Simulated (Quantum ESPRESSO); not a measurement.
**MnPt: magnetism against uniaxial strain**

How does uniaxial strain change the magnetic state of MnPt?

Method: PBE; plane waves with GBRV 1.5 PBE potentials, no spin-orbit coupling, in Quantum ESPRESSO 7.5.

### Step 1. The starting structure

The structure is tetragonal, space group P4/mmm (No. 123). The conventional cell has a = 2.830 Å, b = 2.830 Å, c = 3.660 Å, α = 90.00°, β = 90.00°, γ = 90.00°. Mn has 8 Pt at 2.71 Å and 4 Mn at 2.83 Å nearest. Pt has 8 Mn at 2.71 Å and 4 Pt at 2.83 Å nearest. Farther neighbours are not listed.

Coordinates:

```cif
data_structure
_symmetry_space_group_name_H-M 'P 1'
_symmetry_Int_Tables_number 1
_cell_length_a 2.8300
_cell_length_b 2.8300
_cell_length_c 3.6600
_cell_angle_alpha 90.000
_cell_angle_beta 90.000
_cell_angle_gamma 90.000
_cell_volume 29.31
loop_
_atom_site_label
_atom_site_type_symbol
_atom_site_fract_x
_atom_site_fract_y
_atom_site_fract_z
_atom_site_occupancy
Mn1 Mn 0.00000 0.00000 0.00000 1
Pt2 Pt 0.50000 0.50000 0.50000 1
```

The cell comes from the Crystallography Open Database.

### Step 2. Factor along z 0.94, ferro +

Lengths along Cartesian z scale by the factor. Atoms keep their fractional places. Seeded atoms are those given a starting moment.

ASE passes magmoms on as starting_magnetization. pw.x reads values of 1 or more as Bohr magnetons; where all are smaller, it reads them as fractions of the valence charge.

Input file pw.py:

```python
from ase import Atoms
from ase.calculators.espresso import Espresso, EspressoProfile

atoms = Atoms(['Mn', 'Pt'],
    cell=[[2.83, 0.0, 0.0],
         [0.0, 2.83, 0.0],
         [0.0, 0.0, 3.4404]],
    scaled_positions=[[0.0, 0.0, 0.0],
         [0.5, 0.5, 0.5]],
    pbc=True,
    magmoms=[3.5, 0.0])
input_data = {
    'control': {'calculation': 'scf', 'prefix': 'pwscf', 'outdir': './tmp', 'disk_io': 'nowf', 'tprnfor': True, 'tstress': True},
    'system': {'ecutwfc': 40.0, 'ecutrho': 280.0, 'nbnd': 24, 'occupations': 'smearing', 'smearing': 'fd', 'degauss': 0.00734986, 'nspin': 2},
    'electrons': {'conv_thr': 4e-09, 'electron_maxstep': 150, 'mixing_beta': 0.3},
}
atoms.calc = Espresso(
    profile=EspressoProfile(command='mpirun -n 2 pw.x -nk 2', pseudo_dir='pseudo'),
    pseudopotentials={'Pt': 'pt_pbe_v1.4.uspp.F.UPF', 'Mn': 'mn_pbe_v1.5.uspp.F.UPF'},
    input_data=input_data,
    kpts=(10, 10, 10),
    koffset=(0, 0, 0))
energy = atoms.get_potential_energy(force_consistent=True)
print(f'free energy: {energy:.6f} eV')
print('site moments (muB):', atoms.get_magnetic_moments().round(3))
```

Input file espresso.pwi:

```
&CONTROL
   calculation      = 'scf'
   tstress          = .true.
   tprnfor          = .true.
   outdir           = './tmp'
   prefix           = 'pwscf'
   disk_io          = 'nowf'
   pseudo_dir       = 'pseudo'
/
&SYSTEM
   nbnd             = 24
   ecutwfc          = 40.0
   ecutrho          = 280.0
   occupations      = 'smearing'
   degauss          = 0.00734986
   smearing         = 'fd'
   nspin            = 2
   starting_magnetization(1) = 3.5
   starting_magnetization(2) = 0.0
   ntyp             = 2
   nat              = 2
   ibrav            = 0
/
&ELECTRONS
   electron_maxstep = 150
   conv_thr         = 4e-09
   mixing_beta      = 0.3
/
&IONS
/
&CELL
/
&FCP
/
&RISM
/
ATOMIC_SPECIES
Mn  54.938044 mn_pbe_v1.5.uspp.F.UPF
Pt  195.084 pt_pbe_v1.4.uspp.F.UPF

K_POINTS automatic
10 10 10  0 0 0

CELL_PARAMETERS angstrom
2.83000000000000 0.00000000000000 0.00000000000000
0.00000000000000 2.83000000000000 0.00000000000000
0.00000000000000 0.00000000000000 3.44040000000000

ATOMIC_POSITIONS angstrom
Mn  0.0000000000 0.0000000000 0.0000000000  
Pt  1.4150000000 1.4150000000 1.7202000000
```

Command:

```
> OMP_NUM_THREADS=1 python3 pw.py > pw.log
```

The program printed:

```text
free energy: -5740.857823 eV
site moments (muB): [3.615 0.437]

--- espresso.pwo ---
Program PWSCF v.7.5 starts

Warning: card &CELL ignored
Warning: card &FCP ignored
Warning: card &RISM ignored

     Message from routine setup:
     using ibrav=0 with symmetry is DISCOURAGED, use correct ibrav instead

     K-points division:     npool     =       2
     Subspace diagonalization in iterative solution of the eigenvalue problem:

     bravais-lattice index     =            0
     lattice parameter (alat)  =       5.3479  a.u.
     unit-cell volume          =     185.9424 (a.u.)^3
     number of atoms/cell      =            2
     number of atomic types    =            2
     number of electrons       =        31.00
     number of Kohn-Sham states=           24
     kinetic-energy cutoff     =      40.0000  Ry
     charge density cutoff     =     280.0000  Ry
     scf convergence threshold =      4.0E-09
     mixing beta               =       0.3000
     number of iterations used =            8  plain     mixing
     Exchange-correlation=  SLA  PW   PBX  PBC
                           (   1   4   3   4   0   0   0)

     celldm(1)=   5.347925  celldm(2)=   0.000000  celldm(3)=   0.000000
     celldm(4)=   0.000000  celldm(5)=   0.000000  celldm(6)=   0.000000

     crystal axes: (cart. coord. in units of alat)
               a(1) = (   1.000000   0.000000   0.000000 )
               a(2) = (   0.000000   1.000000   0.000000 )
               a(3) = (   0.000000   0.000000   1.215689 )

     reciprocal axes: (cart. coord. in units 2 pi/alat)
               b(1) = (  1.000000  0.000000  0.000000 )
               b(2) = (  0.000000  1.000000  0.000000 )
               b(3) = (  0.000000  0.000000  0.822579 )

     PseudoPot. # 1 for Mn read from file:
     mn_pbe_v1.5.uspp.F.UPF
     Pseudo is Ultrasoft + core correction, Zval = 15.0

     PseudoPot. # 2 for Pt read from file:
     pt_pbe_v1.4.uspp.F.UPF
     Pseudo is Ultrasoft + core correction, Zval = 16.0

     atomic species   valence    mass     pseudopotential
     Mn               15.00    54.93804     Mn( 1.00)
     Pt               16.00   195.08400     Pt( 1.00)

     Starting magnetic structure
     atomic species   magnetization
     Mn              0.233
     Pt              0.000

     16 Sym. Ops., with inversion, found

   Cartesian axes

     site n.     atom                  positions (alat units)
         1        Mn     tau(   1) = (   0.0000000   0.0000000   0.0000000  )
         2        Pt     tau(   2) = (   0.5000000   0.5000000   0.6078445  )

     number of k points=   126  Fermi-Dirac smearing, width (Ry)=  0.0073

     Number of k-points >= 100: set verbosity='high' to print them.

     Dense  grid:    14715 G-vectors     FFT dimensions: (  30,  30,  36)

     Smooth grid:     6343 G-vectors     FFT dimensions: (  24,  24,  27)

     Check: negative core charge=   -0.000035
     Generating pointlists ...
     new r_m :   0.3846 (alat units)  2.0570 (a.u.) for type    1
     new r_m :   0.3846 (alat units)  2.0570 (a.u.) for type    2

     Initial potential from superposition of free atoms

     starting charge      29.9999, renormalised to      31.0000

     negative rho (up, down):  9.247E-02 9.269E-02
     Starting wfcs are   25 randomized atomic wfcs

     Self-consistent Calculation

     iteration #  1     ecut=    40.00 Ry     beta= 0.30
     Davidson diagonalization with overlap
     ethr =  1.00E-02,  avg # of iterations =  4.3

     negative rho (up, down):  8.766E-02 8.755E-02

     total energy              =    -421.63806384 Ry
     estimated scf accuracy    <       2.17715344 Ry

     total magnetization       =     2.56 Bohr mag/cell
     absolute magnetization    =     2.66 Bohr mag/cell

     iteration #  2     ecut=    40.00 Ry     beta= 0.30
     Davidson diagonalization with overlap
     ethr =  7.02E-03,  avg # of iterations =  2.0

     negative rho (up, down):  8.754E-02 8.698E-02

     total energy              =    -421.72955770 Ry
     estimated scf accuracy    <       0.87641067 Ry

     total magnetization       =     3.17 Bohr mag/cell
     absolute magnetization    =     3.20 Bohr mag/cell

     [... further iterations left out ...]

     iteration # 14     ecut=    40.00 Ry     beta= 0.30
     Davidson diagonalization with overlap
     ethr =  2.57E-11,  avg # of iterations =  3.7

     negative rho (up, down):  8.694E-02 8.270E-02

     total energy              =    -421.94530434 Ry
     estimated scf accuracy    <          4.6E-09 Ry

     total magnetization       =     4.16 Bohr mag/cell
     absolute magnetization    =     4.24 Bohr mag/cell

     iteration # 15     ecut=    40.00 Ry     beta= 0.30
     Davidson diagonalization with overlap
     ethr =  1.50E-11,  avg # of iterations =  1.8

     negative rho (up, down):  8.694E-02 8.270E-02

     Magnetic moment per site  (integrated on atomic sphere of radius R)
     atom   1 (R=0.385)  charge= 13.5624  magn=  3.6147
     atom   2 (R=0.385)  charge= 13.7006  magn=  0.4370

     End of self-consistent calculation

     Number of k-points >= 100: set verbosity='high' to print the bands.

     the Fermi energy is    20.5746 ev

!    total energy              =    -421.94530435 Ry
     estimated scf accuracy    <          7.4E-11 Ry
     smearing contrib. (-TS)   =      -0.00311985 Ry
     internal energy E=F+TS    =    -421.94218450 Ry

     The total energy is F=E-TS. E is the sum of the following terms:
     one-electron contribution =    -109.61049487 Ry
     hartree contribution      =      77.89064569 Ry
     xc contribution           =     -83.73144296 Ry
     ewald contribution        =    -306.49089236 Ry

     total magnetization       =     4.16 Bohr mag/cell
     absolute magnetization    =     4.24 Bohr mag/cell

     convergence has been achieved in  15 iterations

     negative rho (up, down):  8.694E-02 8.270E-02

     Forces acting on atoms (cartesian axes, Ry/au):

     atom    1 type  1   force =     0.00000000    0.00000000    0.00000000
     atom    2 type  2   force =     0.00000000    0.00000000    0.00000000

     Total force =     0.000000     Total SCF correction =     0.000000

     Computing stress (Cartesian axis) and pressure

     negative rho (up, down):  8.694E-02 8.270E-02
          total   stress  (Ry/bohr**3)                   (kbar)     P=      173.58
   0.00114164   0.00000000   0.00000000          167.94        0.00        0.00
   0.00000000   0.00114164   0.00000000            0.00      167.94        0.00
   0.00000000   0.00000000   0.00125662            0.00        0.00      184.86

=------------------------------------------------------------------------------=
   JOB DONE.
=------------------------------------------------------------------------------=
```

Elapsed: 87 s, on 2 MPI ranks of Arm Neoverse N1, shared host; peak memory 0.31 GiB; 2.9 min of CPU time.

Spin moment in the atom's sphere by atom:

```csv
atom,spin moment in the atom's sphere (μB)
Mn1,3.61
Pt2,0.44
```

Read from the output:

| Item | Value |
| --- | --- |
| smearing term TS | 0.04245 eV |
| pressure | 17.36 GPa |
| magnetization | 4.156 μB |
| absolute magnetization | 4.235 μB |
| final state | ferromagnetic |

### Step 3. Factor along z 0.94, antiferro q=(1/2,1/2,0) +-

The wavevector q is in fractions of the reciprocal vectors of the crystal's primitive cell, as the cells of these inputs are built from it; moments change sign between cells as cos(2π q·R).

Input file pw.py:

```python
from ase import Atoms
from ase.calculators.espresso import Espresso, EspressoProfile

atoms = Atoms(['Mn', 'Mn', 'Pt', 'Pt'],
    cell=[[5.66, 0.0, 0.0],
         [2.83, 2.83, 0.0],
         [0.0, 0.0, 3.4404]],
    scaled_positions=[[0.0, 0.0, 0.0],
         [0.5, 0.0, 0.0],
         [0.0, 0.5, 0.5],
         [0.5, 0.5, 0.5]],
    pbc=True,
    magmoms=[3.5, -3.5, 0.0, 0.0])
input_data = {
    'control': {'calculation': 'scf', 'prefix': 'pwscf', 'outdir': './tmp', 'disk_io': 'nowf', 'tprnfor': True, 'tstress': True},
    'system': {'ecutwfc': 40.0, 'ecutrho': 280.0, 'nbnd': 41, 'occupations': 'smearing', 'smearing': 'fd', 'degauss': 0.00734986, 'nspin': 2},
    'electrons': {'conv_thr': 8e-09, 'electron_maxstep': 150, 'mixing_beta': 0.3},
}
atoms.calc = Espresso(
    profile=EspressoProfile(command='mpirun -n 2 pw.x -nk 2', pseudo_dir='pseudo'),
    pseudopotentials={'Pt': 'pt_pbe_v1.4.uspp.F.UPF', 'Mn': 'mn_pbe_v1.5.uspp.F.UPF'},
    input_data=input_data,
    kpts=(5, 10, 10),
    koffset=(0, 0, 0))
energy = atoms.get_potential_energy(force_consistent=True)
print(f'free energy: {energy:.6f} eV')
print('site moments (muB):', atoms.get_magnetic_moments().round(3))
```

Command:

```
> OMP_NUM_THREADS=1 python3 pw.py > pw.log
```

The program printed:

```text
     [... lines left out ...]
free energy: -11482.334367 eV
site moments (muB): [ 3.6 -3.6 -0.   0. ]
--- espresso.pwo ---
Program PWSCF v.7.5 starts
     [... lines left out ...]
     number of atoms/cell      =            4
     [... lines left out ...]
     number of electrons       =        62.00
     number of Kohn-Sham states=           41
     kinetic-energy cutoff     =      40.0000  Ry
     charge density cutoff     =     280.0000  Ry
     scf convergence threshold =      8.0E-09
     [... lines left out ...]
     16 Sym. Ops., with inversion, found
     [... lines left out ...]
     number of k points=    72  Fermi-Dirac smearing, width (Ry)=  0.0073
     [... lines left out ...]
     iteration # 14     ecut=    40.00 Ry     beta= 0.30
     [... lines left out ...]
     Magnetic moment per site  (integrated on atomic sphere of radius R)
     atom   1 (R=0.192)  charge= 13.5478  magn=  3.6005
     atom   2 (R=0.192)  charge= 13.5478  magn= -3.6005
     atom   3 (R=0.192)  charge= 13.7020  magn= -0.0000
     atom   4 (R=0.192)  charge= 13.7020  magn=  0.0000
     [... lines left out ...]
     the Fermi energy is    20.8617 ev
!    total energy              =    -843.93608382 Ry
     estimated scf accuracy    <          6.5E-09 Ry
     smearing contrib. (-TS)   =      -0.00177504 Ry
     [... lines left out ...]
     total magnetization       =    -0.00 Bohr mag/cell
     absolute magnetization    =     7.68 Bohr mag/cell
     convergence has been achieved in  14 iterations
     [... lines left out ...]
     Total force =     0.000000     Total SCF correction =     0.000000
     [... lines left out ...]
          total   stress  (Ry/bohr**3)                   (kbar)     P=      131.92
     [... lines left out ...]
```

The job ended after 3.5 min (2 MPI ranks; peak memory 0.45 GiB; 7.1 min of CPU time).

Spin moment in the atom's sphere by atom:

```csv
atom,spin moment in the atom's sphere (μB)
Mn1,3.60
Mn2,-3.60
Pt3,0.00
Pt4,0.00
```

Numbers from this step:

| Item | Value |
| --- | --- |
| smearing term TS | 0.02415 eV |
| pressure | 13.19 GPa |
| magnetization | 0 μB |
| absolute magnetization | 7.681 μB |
| final state | antiferromagnetic |

### Step 4. Factor along z 0.94, no spin polarisation

Input file pw.py:

```python
from ase import Atoms
from ase.calculators.espresso import Espresso, EspressoProfile

atoms = Atoms(['Mn', 'Pt'],
    cell=[[2.83, 0.0, 0.0],
         [0.0, 2.83, 0.0],
         [0.0, 0.0, 3.4404]],
    scaled_positions=[[0.0, 0.0, 0.0],
         [0.5, 0.5, 0.5]],
    pbc=True)
input_data = {
    'control': {'calculation': 'scf', 'prefix': 'pwscf', 'outdir': './tmp', 'disk_io': 'nowf', 'tprnfor': True, 'tstress': True},
    'system': {'ecutwfc': 40.0, 'ecutrho': 280.0, 'nbnd': 23, 'occupations': 'smearing', 'smearing': 'fd', 'degauss': 0.00734986},
    'electrons': {'conv_thr': 4e-09, 'electron_maxstep': 150, 'mixing_beta': 0.3},
}
atoms.calc = Espresso(
    profile=EspressoProfile(command='mpirun -n 2 pw.x -nk 2', pseudo_dir='pseudo'),
    pseudopotentials={'Pt': 'pt_pbe_v1.4.uspp.F.UPF', 'Mn': 'mn_pbe_v1.5.uspp.F.UPF'},
    input_data=input_data,
    kpts=(10, 10, 10),
    koffset=(0, 0, 0))
energy = atoms.get_potential_energy(force_consistent=True)
print(f'free energy: {energy:.6f} eV')
```

Command:

```
> OMP_NUM_THREADS=1 python3 pw.py > pw.log
```

The program printed:

```text
     [... lines left out ...]
free energy: -5740.054205 eV
--- espresso.pwo ---
Program PWSCF v.7.5 starts
     [... lines left out ...]
     number of atoms/cell      =            2
     [... lines left out ...]
     number of electrons       =        31.00
     number of Kohn-Sham states=           23
     kinetic-energy cutoff     =      40.0000  Ry
     charge density cutoff     =     280.0000  Ry
     scf convergence threshold =      4.0E-09
     [... lines left out ...]
     16 Sym. Ops., with inversion, found
     [... lines left out ...]
     number of k points=   126  Fermi-Dirac smearing, width (Ry)=  0.0073
     [... lines left out ...]
     iteration # 12     ecut=    40.00 Ry     beta= 0.30
     [... lines left out ...]
     the Fermi energy is    20.3061 ev
!    total energy              =    -421.88623945 Ry
     estimated scf accuracy    <          3.5E-09 Ry
     smearing contrib. (-TS)   =      -0.01176627 Ry
     [... lines left out ...]
     convergence has been achieved in  12 iterations
     [... lines left out ...]
     Total force =     0.000000     Total SCF correction =     0.000000
     [... lines left out ...]
          total   stress  (Ry/bohr**3)                   (kbar)     P=      -80.29
     [... lines left out ...]
```

Elapsed: 36 s, on 2 MPI ranks; peak memory 0.26 GiB; 71 s of CPU time.

This step gave:

- smearing term TS: 0.1601 eV
- pressure: -8.028 GPa
- final state: non-magnetic (no spin polarisation)

### Step 5. Factor along z 1.06, ferro +

Edit pw.py of step 4 so:

```diff
@@ -6,9 +6,10 @@
          [0.0, 2.83, 0.0],
-         [0.0, 0.0, 3.4404]],
+         [0.0, 0.0, 3.8796]],
     scaled_positions=[[0.0, 0.0, 0.0],
          [0.5, 0.5, 0.5]],
-    pbc=True)
+    pbc=True,
+    magmoms=[3.5, 0.0])
 input_data = {
     'control': {'calculation': 'scf', 'prefix': 'pwscf', 'outdir': './tmp', 'disk_io': 'nowf', 'tprnfor': True, 'tstress': True},
-    'system': {'ecutwfc': 40.0, 'ecutrho': 280.0, 'nbnd': 23, 'occupations': 'smearing', 'smearing': 'fd', 'degauss': 0.00734986},
+    'system': {'ecutwfc': 40.0, 'ecutrho': 280.0, 'nbnd': 24, 'occupations': 'smearing', 'smearing': 'fd', 'degauss': 0.00734986, 'nspin': 2},
     'electrons': {'conv_thr': 4e-09, 'electron_maxstep': 150, 'mixing_beta': 0.3},
@@ -23 +24,2 @@
 print(f'free energy: {energy:.6f} eV')
+print('site moments (muB):', atoms.get_magnetic_moments().round(3))
```

Command:

```
> OMP_NUM_THREADS=1 python3 pw.py > pw.log
```

The program printed:

```text
     [... lines left out ...]
free energy: -5740.898740 eV
site moments (muB): [3.866 0.315]
--- espresso.pwo ---
Program PWSCF v.7.5 starts
     [... lines left out ...]
     number of atoms/cell      =            2
     [... lines left out ...]
     number of electrons       =        31.00
     number of Kohn-Sham states=           24
     kinetic-energy cutoff     =      40.0000  Ry
     charge density cutoff     =     280.0000  Ry
     scf convergence threshold =      4.0E-09
     [... lines left out ...]
     16 Sym. Ops., with inversion, found
     [... lines left out ...]
     number of k points=   126  Fermi-Dirac smearing, width (Ry)=  0.0073
     [... lines left out ...]
     iteration # 13     ecut=    40.00 Ry     beta= 0.30
     [... lines left out ...]
     Magnetic moment per site  (integrated on atomic sphere of radius R)
     atom   1 (R=0.406)  charge= 13.6642  magn=  3.8658
     atom   2 (R=0.406)  charge= 14.0880  magn=  0.3150
     [... lines left out ...]
     the Fermi energy is    17.5696 ev
!    total energy              =    -421.94831166 Ry
     estimated scf accuracy    <          1.7E-09 Ry
     smearing contrib. (-TS)   =      -0.00298372 Ry
     [... lines left out ...]
     total magnetization       =     4.25 Bohr mag/cell
     absolute magnetization    =     4.36 Bohr mag/cell
     convergence has been achieved in  13 iterations
     [... lines left out ...]
     Total force =     0.000000     Total SCF correction =     0.000000
     [... lines left out ...]
          total   stress  (Ry/bohr**3)                   (kbar)     P=      -56.40
     [... lines left out ...]
```

The job ended after 84 s (2 MPI ranks; peak memory 0.32 GiB; 2.8 min of CPU time).

Read from the output:

```yaml
smearing_term_ts: 0.04060 eV
pressure: -5.639 GPa
magnetization: 4.249 μB
absolute_magnetization: 4.359 μB
final_state: ferromagnetic
largest_moment: 3.866 μB
```

### Step 6. Trends

The runs not shown differ from these in the moved quantity alone.

States, by row:

```csv
c axis,ferro +,"antiferro q=(1/2,1/2,0) +-",no spin polarisation
0.94,ferromagnetic,antiferromagnetic,non-magnetic
0.97,ferromagnetic,antiferromagnetic,non-magnetic
1,ferromagnetic,antiferromagnetic,non-magnetic
1.03,ferromagnetic,antiferromagnetic,non-magnetic
1.06,ferromagnetic,antiferromagnetic,non-magnetic
```

Largest site moment against c axis:

```csv
c axis (factor),ferro + (μB),"antiferro q=(1/2,1/2,0) +- (μB)"
0.9400,3.61,3.60
0.9700,3.68,3.66
1.0000,3.75,3.72
1.0300,3.81,3.77
1.0600,3.87,3.82
```

The energy less that of the parallel start by c axis; values in meV a seeded atom:

```csv
c axis (factor),"antiferro q=(1/2,1/2,0) +-",no spin polarisation
0.9400,-309,804
0.9700,-319,865
1.0000,-326,927
1.0300,-329,989
1.0600,-329,1054
```

Table of energy over the lowest by c axis; values in meV an atom:

```csv
c axis (factor),ferro +,"antiferro q=(1/2,1/2,0) +-",no spin polarisation
0.9400,216,61.0,617
0.9700,177,17.3,609
1.0000,163,0,626
1.0300,170,5.68,665
1.0600,195,30.8,722
```

### Step 7. Outcome

* moment, parallel start: 3.61 to 3.87 μB
* states met from these starts: antiferromagnetic and ferromagnetic

The moment of the parallel start goes from 3.61 μB at 0.94 to 3.87 μB at 1.06. The net moment of the cell goes from 4.16 to 4.25 μB. The radius of the spheres follows the nearest distance, so part of the change of the site moments is the spheres'. The largest moment of the start antiferro q=(1/2,1/2,0) +- lies between 3.60 and 3.82 μB. The start antiferro q=(1/2,1/2,0) +- lies under the parallel one at every finished point, by 309 to 329 meV a seeded atom. Energies are free energies at an electronic temperature of 1160 K, which lowers moments and differences where the moments are itinerant.

[Logs and program files are shortened in this print: banners, set-up blocks, solver, clock and traceback lines can be left out without a mark of their own.]

[Logs are printed without paths, hosts, clocks, repeated set-up lines and the standing remarks that a program may print on its own settings, such as how far it seeks lower states.]

[Hosts, paths, dates, database ids (printed as entryN), source tags and the programs' standing remarks are cut or masked in the printed files.]

[Where a cell is said to come from a database of computed structures, the database is the Materials Project.]
